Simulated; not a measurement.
## SiC (P6_3mc): Ag_Si, q = −1

One charge state (−1) of a substitutional impurity in SiC (P6_3mc), run in a cell of 108 host atoms with 1 Si taken out and 1 Ag put in.

Program: an electronic-structure code. Level of theory: plane-wave PAW DFT, r2SCAN; relaxation and single points of a defect supercell at fixed charge in a uniform background. Results are calculated unless marked as measured.

### 1. The structure

The cell holds 108 atoms: 53 Si, 54 C and 1 Ag. Its edges and angles: a = 9.236 Å, b = 9.236 Å, c = 15.108 Å, α = 90.0°, β = 90.0°, γ = 120.0°. It derives from SiC (space group P6_3mc). Nearest the centre at fractional (0.667, 0.667, 0.500): Ag101 at 0.00 Å, C71 at 1.89 Å, C107 at 1.89 Å, C59 at 1.89 Å, C104 at 1.89 Å, Si77 at 3.08 Å, Si53 at 3.08 Å, Si5 at 3.08 Å. The cell carries charge −1.

Screening for the image-charge correction: ε∞ = (7.09, 7.09, 7.35), ε0 = (10.43, 10.43, 10.95), computed on the host (DFPT, PBEsol, on the r2SCAN cell), and a cell off the functional's own equilibrium shifts the ionic part.

The cell's shortest repeat is 9.2 Å.

### 2. Relaxation, r2SCAN

Each atom starts 0.05 Å or so off its site in a random direction: a symmetric start keeps its symmetry, and would miss off-centre moves and Jahn–Teller distortions. Forces are taken at one point at (¼, ¼, ¼). The cell holds 1 electron more than the neutral one, with a uniform background that keeps it neutral on the whole.

qm1.relax/input.yaml

```yaml
crystal:
  lattice:
    - [9.23599493, 0.0, 0.0]
    - [-4.61799746, 7.99860624, 0.0]
    - [0.0, 0.0, 15.1078644]
  atoms:
    - { symbol: Si, position: [0.11111111, 0.22222222, 0.8329854] }
    - { symbol: Si, position: [0.22222222, 0.11111111, 0.3329854] }
[... 2 atom lines left out ...]
    - { symbol: Si, position: [0.0, 0.0, 0.49972248] }
[... 2 atom lines left out ...]
    - { symbol: C, position: [0.0, 0.0, 0.37436694] }
[... 2 atom lines left out ...]
    - { symbol: C, position: [0.22222222, 0.11111111, 0.54152848] }
[... 2 atom lines left out ...]
    - { symbol: Si, position: [0.22222222, 0.44444444, 0.3329854] }
    - { symbol: Si, position: [0.22222222, 0.44444444, 0.66650102] }
[... 7 atom lines left out ...]
    - { symbol: C, position: [0.22222222, 0.44444444, 0.54152848] }
[... 5 atom lines left out ...]
    - { symbol: Si, position: [0.0, 0.66666667, 0.49972248] }
[... 2 atom lines left out ...]
    - { symbol: C, position: [0.0, 0.66666667, 0.37436694] }
    - { symbol: C, position: [0.11111111, 0.88888889, 0.70799668] }
[... 1 atom line left out ...]
    - { symbol: C, position: [0.22222222, 0.77777778, 0.54152848] }
[... 5 atom lines left out ...]
    - { symbol: Si, position: [0.33333333, 0.0, 0.49972248] }
[... 3 atom lines left out ...]
    - { symbol: C, position: [0.44444444, 0.22222222, 0.70799668] }
[... 1 atom line left out ...]
    - { symbol: C, position: [0.55555556, 0.11111111, 0.54152848] }
[... 2 atom lines left out ...]
    - { symbol: Si, position: [0.55555556, 0.44444444, 0.3329854] }
    - { symbol: Si, position: [0.55555556, 0.44444444, 0.66650102] }
[... 1 atom line left out ...]
    - { symbol: Si, position: [0.33333333, 0.33333333, 0.49972248] }
[... 2 atom lines left out ...]
    - { symbol: C, position: [0.33333333, 0.33333333, 0.37436694] }
    - { symbol: C, position: [0.44444444, 0.55555556, 0.70799668] }
    - { symbol: C, position: [0.55555556, 0.44444444, 0.20799668] }
    - { symbol: C, position: [0.55555556, 0.44444444, 0.54152848] }
[... 2 atom lines left out ...]
    - { symbol: Si, position: [0.55555556, 0.77777778, 0.3329854] }
    - { symbol: Si, position: [0.55555556, 0.77777778, 0.66650102] }
[... 1 atom line left out ...]
    - { symbol: Si, position: [0.33333333, 0.66666667, 0.49972248] }
[... 2 atom lines left out ...]
    - { symbol: C, position: [0.33333333, 0.66666667, 0.37436694] }
    - { symbol: C, position: [0.44444444, 0.88888889, 0.70799668] }
    - { symbol: C, position: [0.55555556, 0.77777778, 0.20799668] }
    - { symbol: C, position: [0.55555556, 0.77777778, 0.54152848] }
[... 2 atom lines left out ...]
    - { symbol: Si, position: [0.88888889, 0.11111111, 0.3329854] }
    - { symbol: Si, position: [0.88888889, 0.11111111, 0.66650102] }
[... 1 atom line left out ...]
    - { symbol: Si, position: [0.66666667, 0.0, 0.49972248] }
[... 2 atom lines left out ...]
    - { symbol: C, position: [0.66666667, 0.0, 0.37436694] }
[... 2 atom lines left out ...]
    - { symbol: C, position: [0.88888889, 0.11111111, 0.54152848] }
[... 2 atom lines left out ...]
    - { symbol: Si, position: [0.88888889, 0.44444444, 0.3329854] }
    - { symbol: Si, position: [0.88888889, 0.44444444, 0.66650102] }
[... 1 atom line left out ...]
    - { symbol: Si, position: [0.66666667, 0.33333333, 0.49972248] }
[... 2 atom lines left out ...]
    - { symbol: C, position: [0.66666667, 0.33333333, 0.37436694] }
    - { symbol: C, position: [0.77777778, 0.55555556, 0.70799668] }
[... 1 atom line left out ...]
    - { symbol: C, position: [0.88888889, 0.44444444, 0.54152848] }
[... 2 atom lines left out ...]
    - { symbol: Si, position: [0.88888889, 0.77777778, 0.3329854] }
    - { symbol: Si, position: [0.88888889, 0.77777778, 0.66650102] }
[... 1 atom line left out ...]
    - { symbol: Ag, position: [0.66666667, 0.66666667, 0.49972248] }
[... 2 atom lines left out ...]
    - { symbol: C, position: [0.66666667, 0.66666667, 0.37436694] }
    - { symbol: C, position: [0.77777778, 0.88888889, 0.70799668] }
    - { symbol: C, position: [0.88888889, 0.77777778, 0.20799668] }
    - { symbol: C, position: [0.88888889, 0.77777778, 0.54152848] }
    - { symbol: C, position: [0.77777778, 0.88888889, 0.04152848] }
  host:
    repeats: [3, 3, 1]
    atoms:
      - { symbol: Si, position: [0.33333333, 0.66666667, 0.8329854] }
      - { symbol: Si, position: [0.66666667, 0.33333333, 0.3329854] }
      # ... 10 more atoms of the perfect host
total_charge: -1
basis:
  ecutwfc: 500
  xc_grid: 2
hamiltonian:
  xc: r2scan
  pseudopotentials: { kind: paw, paw: { folder: soft_1 } }
kpoints:
  mp_grid: { grid: [1, 1, 1], shift: [0.25, 0.25, 0.25] }
scf:
  occupations: { method: fixed }
  max_iter: 80
output:
  forces: true
  charged_corrections:
    epsilon: [7.09, 7.09, 7.35]
    static_epsilon: [10.43, 10.43, 10.95]
    defect_position: [0.666667, 0.666667, 0.499722]
relax:
  f_tol: 0.02
  max_steps: 80
  random_displacement: { amplitude: 0.05, seed: 9252 }
checkpoint:
  write: "../qm1.relax.run"
  compress: false
  write_wavefunctions: true
  write_every: 100000
```

Command:

```
dft run input.yaml --threads 8 --pin off --max-ram 15073MiB --backend cpu --events-out ev --progress --plain --runs-dir out
```

Numbers of over 12 decimals in the logs are rounded to 6 here.

Output:

```text
[... repeated set-up lines and file paths are left out, and long positions are rounded to six places ...]
Engine: dft, aarch64-unknown-linux-gnu
Pseudopotentials: kind: paw
Pseudopotential: Si, paw, valence charge 4, recommended cutoff 500 eV (meta_gga), soft_1/Si.paw
Pseudopotential: C, paw, valence charge 4, recommended cutoff 500 eV (meta_gga), soft_1/C.paw
Pseudopotential: Ag, paw, valence charge 19, recommended cutoff 500 eV (meta_gga), soft_1/Ag.paw
Functional definition: r2SCAN
  parameter k0 = 0.174
  parameter k1 = 0.065
  parameter a1 = 4.9479
  exchange = r2scan_x(k0 = k0, k1 = k1, a1 = a1)
  correlation = r2scan_c
Crystal: 108 atoms, lattice volume = 1116.095 Å³
Basis set: ecut = 500 eV, 28399 PW (Γ), exchange–correlation on 144×144×240 points (8 copies of the dense FFT grid, shifted against one another)
Bands: 332, of which v1, the nominal top of the filled ones, is band 224 counted from 1 (223 counted from 0)
Symmetry: 1 space group operations
k-points: 1
Non-local potential: Si, projectors of the file, l = 0: 2, l = 1: 2, l = 2: 1
Non-local potential: C, projectors of the file, l = 0: 2, l = 1: 2, l = 2: 1
Non-local potential: Ag, projectors of the file, l = 0: 3, l = 1: 2, l = 2: 2, l = 3: 1
PAW form: soft (Blöchl's): semilocal exchange-correlation on the pseudo side does not see the compensation charge
PAW frozen core: Si, regenerated for the run's functional (the file was generated under x = pbe(κ = 0.804, μ = 0.219515), c = pbe(β = 0.066725))
PAW frozen core: C, regenerated for the run's functional (the file was generated under x = pbe(κ = 0.804, μ = 0.219515), c = pbe(β = 0.066725))
PAW frozen core: Ag, regenerated for the run's functional (the file was generated under x = pbe(κ = 0.804, μ = 0.219515), c = pbe(β = 0.066725))
PAW one-centre angular grid: Si, 302 points (default); XC on 160 Gauss nodes
PAW one-centre angular grid: C, 302 points (default); XC on 219 of its mesh's 2255 points in the sphere
PAW one-centre angular grid: Ag, 590 points (default); XC on 160 Gauss nodes
Initial density: superposition of atomic densities (chi_scale 0.1, normalization cell, long waves kept (reshape's long-wave potential 0.17 eV rms))
Initial wavefunctions: pseudopotential atomic-orbital guess
Functional: x = r2scan, c = r2scan; τ floored in thin density (d = 2e-4 eV/Å³)
SCF iter   1: F=—  HF=-55134.084616 eV  |F-HF|=—  |Δ(HF+E_count)|=         —  Δρ=1.33e-1  dr2=2.42e2  dr2_τ=2.76e1  ethr=3.10e-3  ⟨swp⟩=5.0  Hψ=1131  notcnv=0  defer=105
preconditioner: auto → Resta (q_TF=auto, 2.343 Å⁻¹)  ε∞=4.0  [insulator: Δε(μ)=0.164 eV  Ē_g=13.558 eV  n_scr=244 (ndim 8)  ℏωp=23.3 eV  f_vac=0.000  ε∞_Penn≈4.0]
SCF iter   2: F=—  HF=-55074.973033 eV  |F-HF|=—  |Δ(HF+E_count)|=    5.91e1  Δρ=4.97e-2  dr2=2.60e1  dr2_τ=2.90e0  ethr=3.10e-3  ⟨swp⟩=3.0  Hψ=695  notcnv=0  defer=104
SCF iter   3: F=—  HF=-55076.421388 eV  |F-HF|=—  |Δ(HF+E_count)|=    1.45e0  Δρ=2.30e-2  dr2=5.13e0  dr2_τ=2.58e-1  ethr=3.10e-3  ⟨swp⟩=3.0  Hψ=571  notcnv=0  defer=104
SCF iter   4: F=—  HF=-55076.695769 eV  |F-HF|=—  |Δ(HF+E_count)|=   2.74e-1  Δρ=1.31e-2  dr2=2.44e0  dr2_τ=1.40e-1  ethr=1.15e-3  ⟨swp⟩=3.0  Hψ=568  notcnv=0  defer=105
SCF iter   5: F=—  HF=-55076.670993 eV  |F-HF|=—  |Δ(HF+E_count)|=   2.48e-2  Δρ=6.64e-3  dr2=8.61e-1  dr2_τ=5.01e-2  ethr=5.45e-4  ⟨swp⟩=3.0  Hψ=470  notcnv=0  defer=106
SCF iter   6: F=—  HF=-55076.572764 eV  |F-HF|=—  |Δ(HF+E_count)|=   9.82e-2  Δρ=2.10e-3  dr2=6.05e-2  dr2_τ=1.56e-3  ethr=1.92e-4  ⟨swp⟩=3.0  Hψ=359  notcnv=0  defer=106
SCF iter   7: F=—  HF=-55076.571838 eV  |F-HF|=—  |Δ(HF+E_count)|=   9.26e-4  Δρ=9.15e-4  dr2=1.35e-2  dr2_τ=6.77e-4  ethr=1.35e-5  ⟨swp⟩=3.0  Hψ=457  notcnv=0  defer=106
SCF iter   8: F=—  HF=-55076.571959 eV  |F-HF|=—  |Δ(HF+E_count)|=   1.22e-4  Δρ=4.89e-4  dr2=4.29e-3  dr2_τ=2.48e-4  ethr=3.01e-6  ⟨swp⟩=2.0  Hψ=357  notcnv=0  defer=106
SCF iter   9: F=—  HF=-55076.571172 eV  |F-HF|=—  |Δ(HF+E_count)|=   7.87e-4  Δρ=1.86e-4  dr2=5.63e-4  dr2_τ=3.99e-5  ethr=9.57e-7  ⟨swp⟩=2.0  Hψ=460  notcnv=0  defer=105
SCF iter  10: F=—  HF=-55076.571121 eV  |F-HF|=—  |Δ(HF+E_count)|=   5.08e-5  Δρ=6.47e-5  dr2=3.12e-5  dr2_τ=3.54e-6  ethr=1.26e-7  ⟨swp⟩=2.0  Hψ=358  notcnv=0  defer=105
SCF iter  11: F=-55076.571122 eV  HF=-55076.571127 eV  |F-HF|=5.24e-6  |Δ(HF+E_count)|=   5.63e-6  Δρ=2.60e-5  dr2=9.07e-6  dr2_τ=5.19e-7  ethr=2.23e-9  ⟨swp⟩=4.0  Hψ=990  notcnv=0
SCF 1 converged in 11 iterations: F = -55076.571122 eV  dr2 = 9.07e-6
  greatest PAW one-centre occupation: 1.005 electrons in one spin orbital (limit 2), on the Ag atom at site 100 (counted from 0), in its partial waves of l = 0
relax step   1: F+E_penalty+E_count = -55076.57112187 eV  Δ(F+E_penalty+E_count) = +0.000e0 eV  max|allowed force component| = 7.776e0 eV/Å  Δτ_max = 0.0000 Å  (11 SCF iters, dr2 threshold 1.00e-5 eV, accepted)
[... the SCF cycles and remarks between the steps are left out from here to the last step ...]
relax step   2: F+E_penalty+E_count = -55081.93491390 eV  Δ(F+E_penalty+E_count) = -5.364e0 eV  max|allowed force component| = 3.028e0 eV/Å  Δτ_max = 0.1830 Å  (7 SCF iters, dr2 threshold 1.00e-4 eV, accepted)
relax step   3: F+E_penalty+E_count = -55083.23289957 eV  Δ(F+E_penalty+E_count) = -1.298e0 eV  max|allowed force component| = 1.417e0 eV/Å  Δτ_max = 0.2000 Å  (8 SCF iters, dr2 threshold 1.00e-4 eV, accepted)
relax step   4: F+E_penalty+E_count = -55083.36825348 eV  Δ(F+E_penalty+E_count) = -1.354e-1 eV  max|allowed force component| = 8.710e-1 eV/Å  Δτ_max = 0.2000 Å  (8 SCF iters, dr2 threshold 1.00e-4 eV, accepted)
relax step   5: F+E_penalty+E_count = -55083.30400662 eV  Δ(F+E_penalty+E_count) = +6.425e-2 eV  max|allowed force component| = 1.083e0 eV/Å  Δτ_max = 0.1091 Å  (7 SCF iters, dr2 threshold 1.00e-4 eV, rejected (line search))
relax step   6: F+E_penalty+E_count = -55083.43940866 eV  Δ(F+E_penalty+E_count) = -7.116e-2 eV  max|allowed force component| = 6.515e-2 eV/Å  Δτ_max = 0.0443 Å  (10 SCF iters, accepted)
relax step   7: F+E_penalty+E_count = -55083.44060186 eV  Δ(F+E_penalty+E_count) = -1.193e-3 eV  max|allowed force component| = 3.261e-2 eV/Å  Δτ_max = 0.0135 Å  (8 SCF iters, accepted)
SCF iter   1: F=—  HF=-55083.428986 eV  |F-HF|=—  |Δ(HF+E_count)|=         —  Δρ=3.11e-4  dr2=7.02e-4  dr2_τ=1.99e-2  ethr=1.72e-6  ⟨swp⟩=5.0  Hψ=637  notcnv=0  defer=106
SCF iter   2: F=—  HF=-55083.441524 eV  |F-HF|=—  |Δ(HF+E_count)|=   1.25e-2  Δρ=1.80e-4  dr2=3.59e-4  dr2_τ=1.53e-5  ethr=1.57e-7  ⟨swp⟩=3.0  Hψ=568  notcnv=0  defer=106
SCF iter   3: F=—  HF=-55083.441537 eV  |F-HF|=—  |Δ(HF+E_count)|=   1.34e-5  Δρ=1.04e-4  dr2=1.05e-4  dr2_τ=8.34e-6  ethr=8.01e-8  ⟨swp⟩=2.0  Hψ=453  notcnv=0  defer=103
SCF iter   4: F=—  HF=-55083.441511 eV  |F-HF|=—  |Δ(HF+E_count)|=   2.59e-5  Δρ=6.09e-5  dr2=7.81e-5  dr2_τ=4.99e-6  ethr=2.35e-8  ⟨swp⟩=2.0  Hψ=454  notcnv=0  defer=102
SCF iter   5: F=—  HF=-55083.441052 eV  |F-HF|=—  |Δ(HF+E_count)|=   4.59e-4  Δρ=1.85e-5  dr2=4.34e-6  dr2_τ=3.07e-7  ethr=1.74e-8  ⟨swp⟩=2.0  Hψ=238  notcnv=0  defer=102
SCF iter   6: F=—  HF=-55083.441052 eV  |F-HF|=—  |Δ(HF+E_count)|=   1.32e-7  Δρ=9.41e-6  dr2=1.33e-6  dr2_τ=1.01e-7  ethr=9.69e-10  ⟨swp⟩=2.0  Hψ=454  notcnv=0  defer=102
SCF iter   7: F=—  HF=-55083.441052 eV  |F-HF|=—  |Δ(HF+E_count)|=   4.59e-8  Δρ=3.78e-6  dr2=1.83e-7  dr2_τ=8.80e-9  ethr=2.97e-10  ⟨swp⟩=3.0  Hψ=454  notcnv=0  defer=102
SCF iter   8: F=-55083.441052 eV  HF=-55083.441052 eV  |F-HF|=9.46e-10  |Δ(HF+E_count)|=   8.69e-9  Δρ=1.06e-6  dr2=1.10e-8  dr2_τ=6.76e-10  ethr=2.23e-11  ⟨swp⟩=4.0  Hψ=929  notcnv=0
SCF 8 converged in 8 iterations: F = -55083.441052 eV  dr2 = 1.10e-8
relax step   8: F+E_penalty+E_count = -55083.44105208 eV  Δ(F+E_penalty+E_count) = -4.502e-4 eV  max|allowed force component| = 8.134e-3 eV/Å  Δτ_max = 0.0143 Å  (8 SCF iters, accepted)
NSCF: frozen V_eff on 1 k-points
the band table was solved once a step of the walk had ended and its energy, with any forces and stress, was formed, with the checks that follow a solve (1723 applications of the Hamiltonian). They found nothing against the state; [...]
iter 1 solved again at ethr=2.46e-12 eV; its pass at ethr=3.10e-3 eV (dr2=1.10e-8 eV) is discarded
SCF iter   1: F=—  HF=-55083.441052 eV  |F-HF|=—  |Δ(HF+E_count)|=         —  Δρ=1.06e-6  dr2=1.10e-8  dr2_τ=6.75e-10  ethr=2.46e-12  ⟨swp⟩=2.0  Hψ=1146  notcnv=0
SCF iter   2: F=-55083.441052 eV  HF=-55083.441052 eV  |F-HF|=8.15e-10  |Δ(HF+E_count)|=  8.73e-10  Δρ=6.07e-7  dr2=3.16e-9  dr2_τ=2.31e-10  ethr=2.45e-12  ⟨swp⟩=3.0  Hψ=781  notcnv=0
SCF 9 converged in 2 iterations: F = -55083.441052 eV  dr2 = 3.16e-9
NSCF: frozen V_eff on 1 k-points
the band table was solved once a step of the walk had ended and its energy, with any forces and stress, was formed, with the checks that follow a solve (1066 applications of the Hamiltonian). They found nothing against the state; [...]
SCF converged after 2 iterations
Free energy (F): -55083.441052 eV
Harris-Foulkes:  -55083.441052 eV  (|F-HF|=8.15e-10)
Internal energy: -55083.441052 eV  (E = F + TS)
E sigma→0 (E₀):  -55083.441052 eV
Fermi energy:    10.373118 eV
--- Per-component energies (eV) ---
  E_band       = 1028.453636
  E_kinetic    = 7660.591583
  E_local      = -9367.568402  (includes V_loc(G=0)·N_el)
  E_nonlocal   = 2397.423210
  E_hartree    = 3800.270115
  E_xc         = -5589.707455
  E_vxc        = -6552.965024  (∫ρ·V_xc dr)
  E_paw        = -36932.644540  (= ΣΔE_a)
  E_vpaw       = -1020.908362  (= ΣTr[D̂ρ^β])
  E_aug_tail   = 0.000939  (compensation charges beyond the density's cutoff)
  E_vtau       = 311.339827  (kinetic-family band-sum trace: ∫τ·v_τ [+ j·A + Jᵃ·Aᵃ] dr)
  E_ewald      = -17045.908453
  E_core_change = -5.898050  (= ΣΔE_core)
  E_smearing   = -0.000000  (= −TS)
  E_closure    = -0.000000  (closes the sum)
  E_deformation_potential = -18.198470  (in the stress; not in F)
  Σ components = -55083.441052   (vs F -55083.441052, Δ=0.00e0)
--- Forces (eV/Å), atoms counted from 1 ---
  atom   1  Si     0.00013450    -0.00015988     0.00042993
  atom   2  Si     0.00366246     0.00181877    -0.00305706
  [... 2 atoms left out ...]
  atom   5  Si     0.00002659     0.00122859     0.00413840
  [... 23 atoms left out ...]
  atom  29  Si    -0.00235791     0.00321061     0.00299465
  [... 23 atoms left out ...]
  atom  53  Si     0.00372222    -0.00096060    -0.00327837
  [... 5 atoms left out ...]
  atom  59  C      0.00588172     0.00500440     0.00032776
  [... 5 atoms left out ...]
  atom  65  Si    -0.00042971     0.00391317     0.00070656
  [... 5 atoms left out ...]
  atom  71  C     -0.00011371     0.00161377    -0.00696351
  [... 5 atoms left out ...]
  atom  77  Si    -0.00295009     0.00064072    -0.00002745
  [... 23 atoms left out ...]
  atom 101  Ag    -0.00418852     0.00025471     0.00699814
  [... 2 atoms left out ...]
  atom 104  C      0.00219021    -0.00461897    -0.00499962
  [... 2 atoms left out ...]
  atom 107  C      0.00265035    -0.00814898    -0.00216534
  [... 1 atom left out ...]
  max |Σ_I F_I| component: 6.12e-2 eV/Å
--- Charged-cell corrections in eV (Makov–Payne, q = -1.000 e, ε = [10.430, 10.430, 10.950]) ---
  F (periodic)     = -55083.441052  (uncorrected; the corrections below are reported, never added to it)
  E_corr1          = +0.166523  (monopole, q²α_M/2ε̄L, of the cell on which ε is isotropic)
  F Makov-Payne    = -55083.274529  (F + E_corr1; no measured alignment; for a localised charge, not one spread in a band: unchecked)
  no potential alignment in this run, which stands beside a crystal: run the host's input off dft write-host-input, and read the two finished runs by dft place-levels (neither reads a slab, a wire or a sheet, whose cell leaves a vacuum)
--- Band table (eV) ---
  k-point 0: bands = ["-84.3084", "-46.9915", "-46.9136", "-46.7791", [... 324 left out ...] "18.2440", "18.2806", "18.3205", "18.3633"]
--- Relaxed structure (8 steps of the walk, 7 accepted, 0 SCFs on fresh bases) ---
  F+E_penalty+E_count = -55083.44105208 eV   max|allowed force component| = 8.134e-3 eV/Å
  atoms:
    - { symbol: Si, position: [0.111377, 0.221954, 0.832820] }
    - { symbol: Si, position: [0.222508, 0.110805, 0.332493] }
    [... 2 atoms left out ...]
    - { symbol: Si, position: [0.002160, 0.003406, 0.499244] }
    [... 23 atoms left out ...]
    - { symbol: Si, position: [-0.000442, 0.670657, 0.499057] }
    [... 23 atoms left out ...]
    - { symbol: Si, position: [0.329738, 0.331090, 0.499321] }
    [... 5 atoms left out ...]
    - { symbol: C, position: [0.534669, 0.417816, 0.545420] }
    [... 5 atoms left out ...]
    - { symbol: Si, position: [0.332853, 0.666489, 0.501357] }
    [... 5 atoms left out ...]
    - { symbol: C, position: [0.543008, 0.790062, 0.551742] }
    [... 5 atoms left out ...]
    - { symbol: Si, position: [0.666737, 0.000284, 0.501349] }
    [... 23 atoms left out ...]
    - { symbol: Ag, position: [0.664607, 0.668607, 0.498408] }
    [... 2 atoms left out ...]
    - { symbol: C, position: [0.671134, 0.662189, 0.358461] }
    [... 2 atoms left out ...]
    - { symbol: C, position: [0.915336, 0.798508, 0.545282] }
    [... 1 atom left out ...]
```

Wall time 2.3 min (8 threads of Arm Neoverse V2, shared host); peak memory 3.2 GiB.

Relaxation path:

| step | energy less that of the first step (eV) | largest force component (eV/Å) |
| --- | --- | --- |
| 1 | 0.0000 | 7.7756 |
| 2 | -5.3638 | 3.0283 |
| 3 | -6.6618 | 1.4173 |
| 4 | -6.7971 | 0.8710 |
| 5 | -6.7329 | 1.0831 |
| 6 | -6.8683 | 0.0652 |
| 7 | -6.8695 | 0.0326 |
| 8 | -6.8699 | 0.0081 |

Relaxation step 5 was tried and not accepted.

The atoms that moved most (Å, from the sites as typed, ahead of the random displacement):

| atom | dx | dy | dz | length |
| --- | --- | --- | --- | --- |
| C104 | 0.062 | -0.036 | -0.241 | 0.251 |
| C71 | -0.173 | 0.098 | 0.154 | 0.251 |
| C59 | -0.070 | -0.213 | 0.058 | 0.232 |
| C107 | 0.148 | 0.166 | 0.056 | 0.229 |
| Si63 | -0.029 | 0.016 | 0.058 | 0.067 |
| C69 | -0.027 | 0.015 | 0.054 | 0.062 |
| C106 | 0.034 | 0.012 | -0.043 | 0.056 |
| C58 | 0.007 | -0.034 | -0.043 | 0.055 |

The largest force component ends at 0.0081 eV/Å, within the tolerance of 0.02 eV/Å. The energy fell by 6.87 eV, counted from the randomly displaced start.

Neighbours of Ag101 at the end:

| atom | distance (Å) |
| --- | --- |
| C71 | 2.104 |
| C104 | 2.117 |
| C107 | 2.127 |
| C59 | 2.128 |
| Si62 | 3.031 |
| Si77 | 3.054 |
| Si65 | 3.055 |
| Si89 | 3.084 |
| Si29 | 3.084 |
| Si5 | 3.105 |
| Si53 | 3.105 |
| Si99 | 3.108 |
| Si51 | 3.108 |
| Si50 | 3.119 |
| Si98 | 3.120 |

(Part 1 of 2 ends here.)

[Logs are printed without paths, hosts, clocks, repeated set-up lines and the standing remarks that a program may print on its own settings, such as how far it seeks lower states.]

[Hosts, paths, dates, database ids (printed as entryN), source tags and the programs' standing remarks are cut or masked in the printed files.]

[A defect's name tells the site on which it was built; relaxed atoms can leave that site.]

[For some hosts the program warned that the k-mesh of the response run may be too coarse for force constants and the static dielectric constant; such warnings are not shown here.]
